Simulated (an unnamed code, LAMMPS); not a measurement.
## Glassy 53P2O5-24SrO-24Li2O (mol %) (83 atoms): cost and accuracy of settings

Aim: see how far forces, energy, pressure and gap of glassy 53P2O5-24SrO-24Li2O (mol %) (83 atoms) move when the settings change, and what each change costs. A setting counts as converged where the r.m.s. difference of forces stays under 1 % of the r.m.s. force.

Method: Kohn-Sham DFT, PBE, PAW (set soft_2), plane waves, in the unnamed code.

Report form: the programs' logs are mostly left out.

## 1. Starting point

The cell holds 83 atoms: 18 P, 4 Sr, 8 Li and 53 O. Cell: a = 10.406 Å, b = 10.406 Å, c = 10.406 Å, α = 90.0°, β = 90.0°, γ = 90.0°. 83 atoms (18 P, 4 Sr, 8 Li, 53 O) placed at random at 2.74 g/cm³, melted at 4000 K for 10 ps at fixed volume with the Morse and Coulomb pair potential with partial charges (Pedone, Malavasi, Menziani, Cormack and Segre, J. Phys. Chem. B 110, 11780 (2006)). Quenched from 4000 K to 300 K at 20 K/ps and fixed volume, held 10 ps at zero pressure, then minimised at fixed cell.

What the set-up can't give: The quench rate of 20 K/ps is many orders above laboratory rates, so the cell is likely richer in defects and strain than a real sample. The network of bonds at the start is that of the classical potential that made the cell, and needn't be the one that DFT or experiment would give. Only the Γ point is sampled in the main run, in a cell whose shortest periodic width is 10 Å.

## 2. Making the structure

A classical potential supplies the starting structure, since it reaches far longer times than DFT.

This step: classical MD, Morse and Coulomb pair potential with partial charges (Pedone, Malavasi, Menziani, Cormack and Segre, J. Phys. Chem. B 110, 11780 (2006)) (LAMMPS 22 Jul 2025 - Update 4).

The input, in.lmp:

```
# melt-quench of P18Sr4Li8O53
units metal
atom_style charge
boundary p p p
region box block 0 10.3210 0 10.3210 0 10.3210
create_box 4 box
mass 1 30.9738   # P
mass 2 87.6200   # Sr
mass 3 6.9400   # Li
mass 4 15.9990   # O
create_atoms 1 random 18 727410 NULL overlap 1.5 maxtry 2000
create_atoms 2 random 4 727417 NULL overlap 1.5 maxtry 2000
create_atoms 3 random 8 727424 NULL overlap 1.5 maxtry 2000
create_atoms 4 random 53 727431 NULL overlap 1.5 maxtry 2000
pair_style hybrid/overlay pedone 5.5 coul/long 8.0
pair_coeff * * coul/long
pair_coeff 1 4 pedone 0.831326 2.585833 1.800790 1   # P-O
pair_coeff 2 4 pedone 0.019623 1.886000 3.328330 3   # Sr-O
pair_coeff 3 4 pedone 0.001114 3.429506 2.681360 1   # Li-O
pair_coeff 4 4 pedone 0.042395 1.379316 3.618701 22   # O-O
set type 1 charge 3
set type 2 charge 1.2
set type 3 charge 0.6
set type 4 charge -1.2
kspace_style pppm 1.0e-4
neigh_modify delay 0 every 1 check yes
thermo_style custom step time temp pe press density
thermo_modify norm yes
timestep 0.002
thermo 100
min_style cg
minimize 1e-4 1e-4 200 2000
reset_timestep 0
velocity all create 4000 727411 mom yes dist gaussian
# [... 14 lines left out ...]
thermo 1666
fix md all npt temp 300 300 0.2 iso 0 0 2
run 5000 post no
unfix md
thermo 100
min_style cg
minimize 0 1e-3 2000 20000
write_dump all custom glass.dump id type xs ys zs modify sort id
```

On the command line:

```
lmp -in in.lmp -log none -nocite
```

## 3. Plane-wave single point

This run is the reference for what follows, at a cutoff of 420 eV.

The input, input.yaml:

```yaml
crystal:
  lattice:
    - [10.40597, 0.0, 0.0]
    - [0.0, 10.40597, 0.0]
    - [0.0, 0.0, 10.40597]
  atoms:
    - { symbol: P, position: [0.17508, 0.44774, 0.09774] }
    - { symbol: P, position: [0.4679, 0.07505, 0.31978] }
    - { symbol: P, position: [0.0524, 0.96593, 0.54164] }
    - { symbol: P, position: [0.16367, 0.50808, 0.6234] }
    - { symbol: P, position: [0.34917, 0.87866, 0.91006] }
    - { symbol: P, position: [0.1088, 0.76968, 0.76428] }
    - { symbol: P, position: [0.78344, 0.36049, 0.32199] }
    - { symbol: P, position: [0.21126, 0.21183, 0.27015] }
[... 71 atom lines left out ...]
    - { symbol: O, position: [0.17554, 0.97898, 0.46714] }
    - { symbol: O, position: [0.41197, 0.173, 0.68708] }
    - { symbol: O, position: [0.1141, 0.11514, 0.21316] }
    - { symbol: O, position: [0.01981, 0.67864, 0.36168] }
kpoints:
  mp_grid: { grid: [1, 1, 1] }
hamiltonian:
  xc: pbe
scf:
  occupations: { method: fixed }
output:
  forces: true
  stress: true
  populations: true
  dos:
    method: { smearing: { sigma: 0.1 } }
    de: 0.1
    projected: { site_lists: { Li: [Li], O: [O], P: [P], Sr: [Sr] } }
  eigenvalues: true
  write_density: true
  write_potential: true
  volumetric_format: npy
```

On the command line:

```
dft run input.yaml --threads 4 --pin off --max-ram 8192MiB --backend cpu --events-out ev --progress --plain --runs-dir out
```

The job ended after 15 s (4 threads of Arm Neoverse V2, shared host; peak memory 1.3 GiB).

The run gave:

* free energy: -59537.8531 eV
* free energy per atom: -717.3235 eV/atom
* SCF cycles: 9
* pressure: 2.478 GPa
* r.m.s. force component: 1.102 eV/Å
* longest force: 4.437 eV/Å
* Fermi energy: 4.334 eV
* gap (highest filled to lowest empty level): 2.396 eV
* spilling of the projection: 0.0169

The r.m.s. force component of 1.1 eV/Å and the pressure of 2.5 GPa set the scale for the differences below.

## 4. Cutoff 350 eV

A lower cutoff means fewer plane waves; the question is what that does to the forces. It goes from 420 to 350 eV.

input.yaml, the sections that differ from step 3:

```yaml
output:
  forces: true
  stress: true
  populations: true
  dos:
    method: { smearing: { sigma: 0.15 } }
    de: 0.1
    projected: { site_lists: { Li: [Li], O: [O], P: [P], Sr: [Sr] } }
  eigenvalues: true
basis:
  ecutwfc: "350 eV"
# crystal, kpoints, hamiltonian, scf: as in step 3
```

It took 11 s on 4 threads; peak memory 1.1 GiB; 42 s of CPU time.

The program notes that the cutoff lies under the one recommended for these potentials.

Forces differ from the reference by 6.6 meV/Å r.m.s., 0.60 % of their size, within a tolerance of 1 %; the energy by +53 meV/atom, the pressure by -0.091 GPa and the gap by -0.005 eV.

## 5. Norm-conserving potentials (1240 eV)

The potentials are swapped, which tests an error that a higher cutoff doesn't remove. Both sets freeze the same number of core electrons. Besides, the cutoff goes from 420 to 1240 eV.

This step: Kohn-Sham DFT, PBE, norm-conserving pseudopotentials, plane waves (unnamed code).

input.yaml, the sections that differ from step 4:

```yaml
hamiltonian:
  xc: pbe
  pseudopotentials: { kind: nc }
output:
  forces: true
  stress: true
  populations: intrinsic
  dos:
    method: { smearing: { sigma: 0.1 } }
    de: 0.1
    projected: { site_lists: { Li: [Li], O: [O], P: [P], Sr: [Sr] } }
  eigenvalues: true
# crystal, kpoints, scf: as in step 4
# basis: removed
```

The job ended after 59 s (4 threads; peak memory 4.6 GiB).

Forces differ from the reference by 11 meV/Å r.m.s., 1.0 % of their size; the gap by -0.018 eV. It took 59 s and 13 cycles; the reference's time can't be set against it, since the two runs asked for unlike analyses.

## 6. Dispersion D3(BJ)

Semilocal functionals miss long-range dispersion, so a term for it is added. Such a term doesn't depend on the density, so the levels stay.

This step: Kohn-Sham DFT, PBE+D3(BJ), PAW (set soft_2), plane waves (unnamed code).

input.yaml: that of step 5 with these lines changed.

```diff
@@ -11,3 +11,3 @@
   xc: pbe
-  pseudopotentials: { kind: nc }
+  dispersion: d3bj
 scf:
@@ -17,3 +17,3 @@
   stress: true
-  populations: intrinsic
+  populations: true
   dos:
```

The job ended after 14 s (4 threads; peak memory 1.3 GiB; 53 s of CPU time).

Forces differ from the reference by 9.7 meV/Å r.m.s., 0.88 % of their size; the pressure by -1.8 GPa.

## 7. K-mesh 2×2×2

Large cells are often run on few k-points; this run checks whether the reference had enough.

This step: Kohn-Sham DFT, PBE, PAW (set soft_2), plane waves (unnamed code).

input.yaml, the sections that differ from step 6:

```yaml
kpoints:
  mp_grid: { grid: [2, 2, 2] }
hamiltonian:
  xc: pbe
output:
  forces: true
  stress: true
  populations: intrinsic
  dos:
    method: { smearing: { sigma: 0.15 } }
    de: 0.1
    projected: { site_lists: { Li: [Li], O: [O], P: [P], Sr: [Sr] } }
  eigenvalues: true
# crystal, scf: as in step 6
```

The job ended after 2 min (4 threads; peak memory 6.6 GiB; 8.1 min of CPU time).

Forces differ from the reference by 5.5 meV/Å r.m.s., 0.50 % of their size, within a tolerance of 1 %; the energy by -0.64 meV/atom. It took 2 min and 9 cycles; the reference's time can't be set against it, since the two runs asked for unlike analyses.

## 8. Accuracy high

The program's preset is set to high. The cutoff stays at 420 eV, so this doesn't test the plane-wave basis.

input.yaml, the sections that differ from step 7:

```yaml
kpoints:
  mp_grid: { grid: [1, 1, 1] }
output:
  forces: true
  stress: true
  populations: true
  dos:
    method: { smearing: { sigma: 0.15 } }
    de: 0.1
    projected: { site_lists: { Li: [Li], O: [O], P: [P], Sr: [Sr] } }
  eigenvalues: true
accuracy: high
# crystal, hamiltonian, scf: as in step 7
```

Wall time 17 s (4 threads); peak memory 1.4 GiB.

Forces differ from the reference by 0.014 meV/Å r.m.s., 0.0013 % of their size, well within a tolerance of 1 %.

## 9. Functional HSE06

HSE06 mixes in a quarter of exact exchange at short range, which counters self-interaction, at a higher cost.

This step: Kohn-Sham DFT, HSE06, PAW (set soft_2), plane waves (unnamed code).

input.yaml, the sections that differ from step 8:

```yaml
hamiltonian:
  xc: hse06
output:
  forces: true
  stress: true
  populations: true
  dos:
    method: { smearing: { sigma: 0.08 } }
    de: 0.1
    projected: { site_lists: { Li: [Li], O: [O], P: [P], Sr: [Sr] } }
  eigenvalues: true
# crystal, kpoints, scf: as in step 8
# accuracy: removed
```

Elapsed: 3.4 min, on 4 threads; peak memory 3.2 GiB.

The program notes that the exchange threshold is loose for the stress and the SCF threshold is loose for the stress.

Forces differ from the reference by 337 meV/Å r.m.s., 31 % of their size; the pressure by -5.2 GPa and the gap by +1.8 eV. It took 3.4 min and 17 cycles; the reference's time can't be set against it, since the two runs asked for unlike analyses.

Numbers from this run:

* free energy: -59551.2529 eV
* free energy per atom: -717.4850 eV/atom
* SCF cycles: 17
* pressure: -2.695 GPa
* r.m.s. force component: 1.079 eV/Å
* longest force: 4.729 eV/Å
* Fermi energy: 3.137 eV
* gap (highest filled to lowest empty level): 4.192 eV
* spilling of the projection: 0.01676

Length of the force by element and coordination:

| element | coordination | atoms | mean length of the force (eV/Å) | spread | least | most |
| --- | --- | --- | --- | --- | --- | --- |
| Li | all | 8 | 1.04 | 0.294 | 0.712 | 1.60 |
| Li | 3 | 3 | 1.25 | 0.269 | 0.946 | 1.60 |
| Li | 4 | 5 | 0.917 | 0.233 | 0.712 | 1.33 |
| O | all | 53 | 1.35 | 0.669 | 0.180 | 3.25 |
| O | 1 | 3 | 1.03 | 0.313 | 0.692 | 1.45 |
| O | 2 | 32 | 1.54 | 0.695 | 0.573 | 3.25 |
| O | 3 | 14 | 0.975 | 0.416 | 0.180 | 1.60 |
| O | 4 | 4 | 1.37 | 0.735 | 0.321 | 2.32 |
| P | all | 18 | 2.77 | 0.956 | 0.931 | 4.73 |
| P | 4 | 17 | 2.88 | 0.870 | 1.19 | 4.73 |
| P | 5 | 1 | 0.931 | 0 | 0.931 | 0.931 |
| Sr | all | 4 | 1.13 | 0.336 | 0.648 | 1.56 |
| Sr | 5 | 2 | 0.836 | 0.188 | 0.648 | 1.02 |
| Sr | 6 | 1 | 1.56 | 0 | 1.56 | 1.56 |
| Sr | 7 | 1 | 1.27 | 0 | 1.27 | 1.27 |

Löwdin charges by element and coordination (they lack the spilled electrons, 0.095 e an atom on average):

| element | coordination | atoms | mean charge (e) | spread | least | most |
| --- | --- | --- | --- | --- | --- | --- |
| Li | all | 8 | 0.768 | 0.0093 | 0.755 | 0.782 |
| Li | 3 | 3 | 0.769 | 0.0108 | 0.755 | 0.782 |
| Li | 4 | 5 | 0.767 | 0.0082 | 0.757 | 0.781 |
| O | all | 53 | -0.879 | 0.095 | -1.02 | -0.740 |
| O | 1 | 3 | -0.907 | 0.0196 | -0.935 | -0.893 |
| O | 2 | 32 | -0.825 | 0.0798 | -0.972 | -0.740 |
| O | 3 | 14 | -0.963 | 0.0332 | -1.02 | -0.91 |
| O | 4 | 4 | -1.00 | 0.03 | -1.02 | -0.949 |
| P | all | 18 | 2.29 | 0.0378 | 2.22 | 2.37 |
| P | 4 | 17 | 2.29 | 0.0387 | 2.22 | 2.37 |
| P | 5 | 1 | 2.30 | 0 | 2.30 | 2.30 |
| Sr | all | 4 | 1.80 | 0.0081 | 1.79 | 1.81 |
| Sr | 5 | 2 | 1.79 | 0.0021 | 1.79 | 1.80 |
| Sr | 6 | 1 | 1.81 | 0 | 1.81 | 1.81 |
| Sr | 7 | 1 | 1.79 | 0 | 1.79 | 1.79 |

States in the cell by windows of 1 eV, zero at the Fermi level; the larger projections on atomic orbitals stand beside the total:

| from (eV) | to (eV) | total | O p | P p | O s |
| --- | --- | --- | --- | --- | --- |
| -14 | -13 | 6.0 | 3.8 | 1.0 | 0.6 |
| -13 | -12 | 10.4 | 6.7 | 2.0 | 0.7 |
| -12 | -11 | 9.9 | 6.8 | 2.4 | 0.3 |
| -11 | -10 | 3.7 | 2.6 | 0.9 | 0.1 |
| -10 | -9 | 2.0 | 1.4 | 0.2 | 0.3 |
| -9 | -8 | 8.1 | 5.8 | 0.9 | 0.9 |
| -8 | -7 | 29.6 | 22.4 | 2.7 | 2.9 |
| -7 | -6 | 39.8 | 32.3 | 3.0 | 2.8 |
| -6 | -5 | 32.8 | 28.3 | 1.7 | 1.5 |
| -5 | -4 | 43.9 | 39.6 | 1.6 | 1.1 |
| -4 | -3 | 41.0 | 37.7 | 1.3 | 0.6 |
| -3 | -2 | 41.2 | 38.8 | 1.0 | 0.3 |
| -2 | -1 | 34.3 | 32.9 | 0.5 | 0.1 |
| -1 | 0 | 6.6 | 6.4 | 0.1 | 0.0 |
| 0 | 1 | 0.7 | 0.7 | 0.0 | 0.0 |
| 1 | 4 | 0.0 | 0.0 | 0.0 | 0.0 |
| 4 | 5 | 4.0 | 0.4 | 0.6 | 0.8 |

The curve was stored every 0.100 eV, coarse against its broadening of 0.08 eV, so these counts are rough.

With fixed occupations the program's Fermi level is the highest filled level; weight inside the gap is the broadening of levels at its edges.

Between -26 and -14 eV lie 136 more states.

The stored curve holds about 446 of the 472 electrons; the rest, give or take the few that broadening carries across the Fermi level, lie in deeper levels below its range.

The levels nearest the highest filled one (over half full), pooled over k-points and spins:

| level less the highest filled one (eV) | occupation |
| --- | --- |
| -1.19 | 2 |
| -1.05 | 2 |
| -0.966 | 2 |
| -0.772 | 2 |
| -0.458 | 2 |
| 0 | 2 |
| 4.19 | 0 |
| 4.86 | 0 |
| 5.61 | 0 |
| 5.88 | 0 |
| 5.93 | 0 |
| 6.13 | 0 |

## 10. Another setting: crystal.symmetry.detect = false

Changed here: crystal.symmetry.detect = false.

This step: Kohn-Sham DFT, PBE, PAW (set soft_2), plane waves (unnamed code).

input.yaml: that of step 9 with these lines changed.

```diff
@@ -7,2 +7,3 @@
     [... the 83 atom lines of step 3 ...]
+  symmetry: { detect: false }
 kpoints:
@@ -10,3 +11,3 @@
 hamiltonian:
-  xc: hse06
+  xc: pbe
 scf:
@@ -18,3 +19,3 @@
   dos:
-    method: { smearing: { sigma: 0.08 } }
+    method: { smearing: { sigma: 0.1 } }
     de: 0.1
```

The job ended after 15 s (4 threads; peak memory 1.3 GiB; 56 s of CPU time).

Forces differ from the reference by 0.001 meV/Å r.m.s., 1.0e-4 % of their size.

## 11. All settings compared

Differences are against the plane-wave reference (Kohn-Sham DFT, PBE, PAW (set soft_2), plane waves), whose r.m.s. force component is 1.10 eV/Å. Energies are set beside the reference only for runs with its functional, potentials and electron count. The program adds a Pulay correction for the finite basis to its stress, so pressure follows the cutoff otherwise than in a code without one. Times are for 4 threads of Arm Neoverse V2, shared host. The reference's time includes grids, which some other runs skip.

| run | Δ force, r.m.s. (meV/Å) | share of r.m.s. force (%) | Δ energy (meV/atom) | Δ pressure (GPa) | Δ gap (eV) | cycles | time | host memory (GiB) |
| --- | --- | --- | --- | --- | --- | --- | --- | --- |
| reference | - | - | - | - | - | 9 | 15 s | 1.3 |
| cutoff 350 eV | 6.58 | 0.596 | 53.4 | -0.0907 | -0.005 | 10 | 11 s | 1.1 |
| norm-conserving potentials (1240 eV) | 11.2 | 1.02 | - | 0.0073 | -0.0177 | 13 | 59 s | 4.6 |
| dispersion D3(BJ) | 9.68 | 0.878 | - | -1.82 | 0 | 9 | 14 s | 1.3 |
| k-mesh 2×2×2 | 5.49 | 0.497 | -0.641 | 0.0028 | 6.0e-4 | 9 | 2 min | 6.6 |
| accuracy high | 0.014 | 0.0013 | 0 | 0 | -1.0e-4 | 12 | 17 s | 1.4 |
| functional HSE06 | 337 | 30.6 | - | -5.17 | 1.80 | 17 | 3.4 min | 3.2 |
| crystal.symmetry.detect = false | 0.001 | 1.0e-4 | - | 0 | 0 | 9 | 15 s | 1.3 |

(Continued in part 2 of 2.)

[Logs are printed without paths, hosts, clocks, repeated set-up lines and the standing remarks that a program may print on its own settings, such as how far it seeks lower states.]

[Hosts, paths, dates, database ids (printed as entryN), source tags and the programs' standing remarks are cut or masked in the printed files.]
